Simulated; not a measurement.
# C (Fd-3m): N_C, q = +1

Aim: the structure, spin and electronic states of N_C in C (Fd-3m) with charge +1. The model is a cell of 432 host atoms with 1 C taken out and 1 N put in.

Main program and level: unnamed code; plane-wave PAW DFT, PBEsol; relaxation and single points of a defect supercell at fixed charge in a uniform background.

Most raw output is cut from this account.

**1. The starting structure**

The cell holds 432 atoms: 431 C and 1 N. Its edges and angles: a = 15.077 Å, b = 15.077 Å, c = 15.077 Å, α = 60.0°, β = 60.0°, γ = 60.0°. It derives from C (space group Fd-3m). Nearest the centre at fractional (0.500, 0.500, 0.500): N259 at 0.00 Å, C258 at 1.54 Å, C248 at 1.54 Å, C188 at 1.54 Å, C260 at 1.54 Å, C329 at 2.51 Å, C319 at 2.51 Å, C331 at 2.51 Å. The cell carries charge +1.

Screening for the image-charge correction: ε∞ = 5.87, ε0 = 5.87, computed on the host (DFPT, PBEsol).

The cell's shortest repeat is 15.1 Å.

**2. Relaxation, PBEsol**

Each atom starts 0.04 Å or so off its site in a random direction: a symmetric start keeps its symmetry, and would miss off-centre moves and Jahn–Teller distortions. Forces are taken at the zone centre alone. The cell holds 1 electron fewer than the neutral one, with a uniform background that keeps it neutral on the whole.

Contents of qp1.relax/input.yaml:

```yaml
crystal:
  lattice:
    - [0.0, 1.77688097, 1.77688097]
    - [1.77688097, 0.0, 1.77688097]
    - [1.77688097, 1.77688097, 0.0]
  atoms:
    - { symbol: C, position: [0.0, 0.0, 0.0] }
    - { symbol: C, position: [0.25, 0.25, 0.25] }
  supercell: [6, 6, 6]
  defects: [{ substitution: { at: 258, symbol: "N" } }]
total_charge: 1
basis:
  ecutwfc: 420
  xc_grid: 2
hamiltonian:
  xc: pbesol
  pseudopotentials: { kind: paw, paw: { folder: soft_1 }, xc_functional: pbe }
kpoints:
  mp_grid: { grid: [1, 1, 1] }
scf:
  occupations: { method: fixed }
  max_iter: 60
output:
  forces: true
  charged_corrections:
    epsilon: 5.87
    static_epsilon: 5.87
    defect_position: [0.5, 0.5, 0.5]
relax:
  f_tol: 0.02
  max_steps: 60
  random_displacement: { amplitude: 0.04, seed: 7889 }
checkpoint:
  write: "../qp1.relax.run"
  compress: false
  write_wavefunctions: true
  write_every: 100000
```

Run with:

```bash
dft run input.yaml --threads 32 --pin off --max-ram 84787MiB --backend cuda --events-out ev --progress --plain --runs-dir out --max-vram 78GiB
```

Wall time 15 s (1 × NVIDIA GB200 with 32 threads of Arm Neoverse V2, shared host); peak memory 2.9 GiB; 45 s of CPU time.

Step by step:

| step | energy less that of the first step (eV) | largest force component (eV/Å) |
| --- | --- | --- |
| 1 | 0.0000 | 3.1257 |
| 2 | -12.5900 | 1.5671 |
| 3 | -15.4596 | 0.0339 |
| 4 | -15.4596 | 0.0340 |
| 5 | -15.4610 | 0.0034 |

The atoms that moved most (Å, from the sites as typed, ahead of the random displacement):

| atom | dx | dy | dz | length |
| --- | --- | --- | --- | --- |
| C258 | -0.007 | -0.007 | 0.007 | 0.012 |
| C248 | -0.007 | 0.007 | -0.007 | 0.012 |
| C188 | 0.007 | -0.007 | -0.007 | 0.012 |
| C260 | 0.007 | 0.007 | 0.007 | 0.012 |
| C269 | 0.007 | 0.002 | -0.002 | 0.007 |
| C187 | -0.007 | 0.002 | 0.002 | 0.007 |
| C257 | 0.002 | 0.002 | -0.007 | 0.007 |
| C271 | -0.002 | -0.007 | -0.002 | 0.007 |

The largest force component ends at 0.0034 eV/Å, within the tolerance of 0.02 eV/Å. The energy fell by 15.46 eV, counted from the randomly displaced start.

Neighbours of N259 at the end:

| atom | distance (Å) |
| --- | --- |
| C248 | 1.551 |
| C188 | 1.551 |
| C258 | 1.551 |
| C260 | 1.551 |
| C331 | 2.510 |
| C257 | 2.511 |
| C261 | 2.511 |
| C269 | 2.511 |
| C271 | 2.511 |
| C247 | 2.511 |
| C249 | 2.511 |
| C189 | 2.511 |
| C199 | 2.511 |
| C319 | 2.511 |
| C329 | 2.511 |
| C187 | 2.511 |

**3. Single point**

Contents of qp1.gamma/input.yaml:

```yaml
crystal:
  checkpoint: "../qp1.relax.run"
  host: checkpoint
total_charge: 1
basis:
  ecutwfc: 420
  xc_grid: 2
hamiltonian:
  xc: pbesol
  pseudopotentials: { kind: paw, paw: { folder: soft_1 }, xc_functional: pbe }
kpoints:
  mp_grid: { grid: [1, 1, 1] }
scf:
  occupations: { method: fixed }
  max_iter: 60
output:
  forces: true
  charged_corrections:
    epsilon: 5.87
    static_epsilon: 5.87
    defect_position: [0.5, 0.5, 0.5]
  eigenvalues: true
checkpoint:
  read: "../qp1.relax.run"
  write: "../qp1.gamma.run"
  compress: false
  write_wavefunctions: false
  write_every: 100000
```

It took 3.8 s on 1 × NVIDIA GB200 with 32 threads; peak memory 1.4 GiB; 6.5 s of CPU time.

**4. Single point**

The energy is taken again at one point at (¼, ¼, ¼), on the same structure. This run also reports how far each state near the gap is spread.

The sampling is now one point at (¼, ¼, ¼).

qp1.quarter/input.yaml, as its differences from qp1.gamma/input.yaml of step 3:

```diff
@@ -11,3 +11,3 @@
 kpoints:
-  mp_grid: { grid: [1, 1, 1] }
+  mp_grid: { grid: [1, 1, 1], shift: [0.25, 0.25, 0.25] }
 scf:
@@ -22,5 +22,6 @@
   eigenvalues: true
+  eigenstates: { localisation: true }
 checkpoint:
   read: "../qp1.relax.run"
-  write: "../qp1.gamma.run"
+  write: "../qp1.quarter.run"
   compress: false
```

It took 9 s on 1 × NVIDIA GB200 with 32 threads; peak memory 2.5 GiB; 1.9 min of CPU time.

Under PBEsol at one point at (¼, ¼, ¼) the largest force component on this structure is 0.01 eV/Å.

States next to the filling edge at the first k-point, on the run's own zero (eigenstates.tsv). The participation number counts the atoms that a state is spread over, of 432; bands count from 0.

| spin | band | energy (eV) | occupation | participation | largest share on | share |
| --- | --- | --- | --- | --- | --- | --- |
| both | 858 | 12.768 | 2.00 | 327.7 | C217 | 0.00 |
| both | 859 | 12.864 | 2.00 | 413.1 | C421 | 0.00 |
| both | 860 | 12.864 | 2.00 | 413.1 | C371 | 0.00 |
| both | 861 | 13.184 | 2.00 | 409.1 | C2 | 0.00 |
| both | 862 | 13.440 | 2.00 | 418.4 | C1 | 0.00 |
| both | 863 | 13.440 | 2.00 | 418.4 | C1 | 0.00 |
| both | 864 | 17.158 | 0.00 | 34.2 | N259 | 0.10 |
| both | 865 | 17.640 | 0.00 | 253.8 | N259 | 0.03 |
| both | 866 | 17.640 | 0.00 | 253.8 | N259 | 0.03 |
| both | 867 | 17.654 | 0.00 | 200.3 | C260 | 0.03 |
| both | 868 | 17.741 | 0.00 | 358.3 | C248 | 0.01 |

Under PBEsol at one point at (¼, ¼, ¼), the highest filled state is spread over 418 of 432 atoms, and the lowest empty one, 3.72 eV above it, is spread over 34 of 432 atoms.

From the caveats of place-levels on the PBEsol run of this state at one point at (¼, ¼, ¼), each cut to its opening words:

- charge +1: how wide its charge is, is not read beside other atoms or cores, and a band state would take no correction

**5. Summary of results**

| Property | Result |
| --- | --- |
| charge | +1 |
| total moment | none, the run has no spin polarisation |
| energy gained in the first finished relaxation of this state as set up | 15.46 eV, from the randomly displaced start |
| largest displacement from the ideal sites | 0.01 Å |
| neighbours of N259 | C 1.55, C 1.55, C 1.55, C 1.55, C 2.51, C 2.51, C 2.51, C 2.51, C 2.51, C 2.51, C 2.51, C 2.51, C 2.51, C 2.51 Å |
| correction by place-levels, image charge and alignment (PBEsol) | 0.26 eV |
| move of N259 off its site | 0.00 Å |
| highest filled state at the first k-point | spread over 418 of 432 atoms |
| lowest empty state at the first k-point | 3.72 eV above it, spread over 34 of 432 atoms |

In words: At charge +1 the cell relaxes by 15.46 eV from its start (a figure that depends in part on that start) in its first finished relaxation; after the last one (PBEsol) atoms stand up to 0.01 Å from the ideal sites; at the first k-point the highest filled state is spread over 418 of 432 atoms and the lowest empty one lies 3.72 eV above it. place-levels (PBEsol) holds charge +1 at 0 μB, and puts (+1/0) at 2.79 eV above the valence top, with a gap of 4.03 eV. The energy fell by 15.461 eV from the randomly displaced start; against the sites as typed, C258 ends farthest off, by 0.01 Å. Keep in mind: one k-point off the zone centre stands for the whole zone; PBEsol makes the gap too small and tends to spread out bound carriers.

[Logs are printed without paths, hosts, clocks, repeated set-up lines and the standing remarks that a program may print on its own settings, such as how far it seeks lower states.]

[Hosts, paths, dates, database ids (printed as entryN), source tags and the programs' standing remarks are cut or masked in the printed files.]

[A defect's name tells the site on which it was built; relaxed atoms can leave that site.]

[For some hosts the program warned that the k-mesh of the response run may be too coarse for force constants and the static dielectric constant; such warnings are not shown here.]
